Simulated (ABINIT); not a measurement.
CaC2 (I4/mmm), treated twice.

The structure is tetragonal, space group I4/mmm (No. 139). The conventional cell has a = 3.869 Å, b = 3.869 Å, c = 6.404 Å, α = 90.00°, β = 90.00°, γ = 90.00°. Nearest to Ca lie 10 C at 2.58 to 2.81 Å. Nearest to C lie 1 C at 1.25 Å and 5 Ca at 2.58 to 2.81 Å. Farther neighbours are not listed.

```xyz
3
Lattice="-1.9343 1.9343 3.2021 1.9343 -1.9343 3.2021 1.9343 1.9343 -3.2021" Properties=species:S:1:pos:R:3 pbc="T T T"
Ca    0.0000    0.0000    0.0000
C     0.0000    0.0000    3.8290
C     0.0000    0.0000    2.5752
```

The cell and positions are those that the Materials Project relaxed with its own functionals (PBE, PBE+U or r2SCAN), kept fixed.

The first (ABINIT, G0W0 on PBEsol, norm-conserving files, 4×4×4 mesh, 53 bands, screening to 106.1 eV, Godby-Needs plasmon pole) moved the gap on the mesh from 1.21 eV to 2.98 eV.

What gap does the second give (ABINIT, evGW on PBEsol, norm-conserving files, 4×4×4 mesh, 53 bands, screening to 106.1 eV, Godby-Needs plasmon pole, carried to self-consistency)?

3.78 eV, that is +0.80 eV from the first. Updating W too weakens the screening and widens the gap further.

The 4×4×4 mesh is coarse for this cell, which bears on the long-range parts of exchange and screening.

In the updated screening the q = 0 part is built from Kohn-Sham bands under a rigid shift, the other q from the quasiparticle levels.

Wall times in the study that this comes from, which may hold more runs than are used here (ABINIT, PBEsol, CaC2, 3 atoms, cutoff 37 Ha), all on 4 MPI ranks of Intel Xeon Platinum 8259CL at 2.50GHz (Skylake/Cascade Lake), shared host:

| run | k-mesh | bands | screening cutoff | frequencies | runs | wall time |
| --- | --- | --- | --- | --- | --- | --- |
| SCF | 8×8×8 | – | – | – | 1 | 50 s |
| states at fixed density | 4×4×4 | 57 | – | – | 1 | 38 s |
| screening | 4×4×4 | 53 | 3.9 Ha | plasmon pole | 1 | 2.8 min |
| G0W0 self-energy | 4×4×4 | 53 | 3.9 Ha | plasmon pole | 1 | 33 s |
| screening, one cycle | 4×4×4 | 53 | 3.9 Ha | plasmon pole | 6 | 11 s to 3.7 min each |
| evGW self-energy, one cycle | 4×4×4 | 53 | 3.9 Ha | plasmon pole | 3 | 9.2 to 10 min each |

Each time is that of one step. Some steps read the files of earlier runs, which need not all be listed here.

[Paths, hosts, dates, memory and timing lines, banners, echoed tables and standing remarks are left out of the program output.]

[Logs are printed without paths, hosts, clocks, repeated set-up lines and the standing remarks that a program may print on its own settings, such as how far it seeks lower states.]

[Runs of the session that timed out or met a known fault of the program may be left out.]

[Hosts, paths, dates, database ids (printed as entryN), source tags and the programs' standing remarks are cut or masked in the printed files.]

[G0W0 gaps are taken among the corrected bands and points alone; a level outside them can change the order at an edge.]

[Where the unnamed code stands beside ABINIT at settings called matched, ABINIT's density can come from a denser mesh and the files from another edition; pairs whose starting gaps differed by over 0.03 eV were left out, so agreement reads better than it is.]
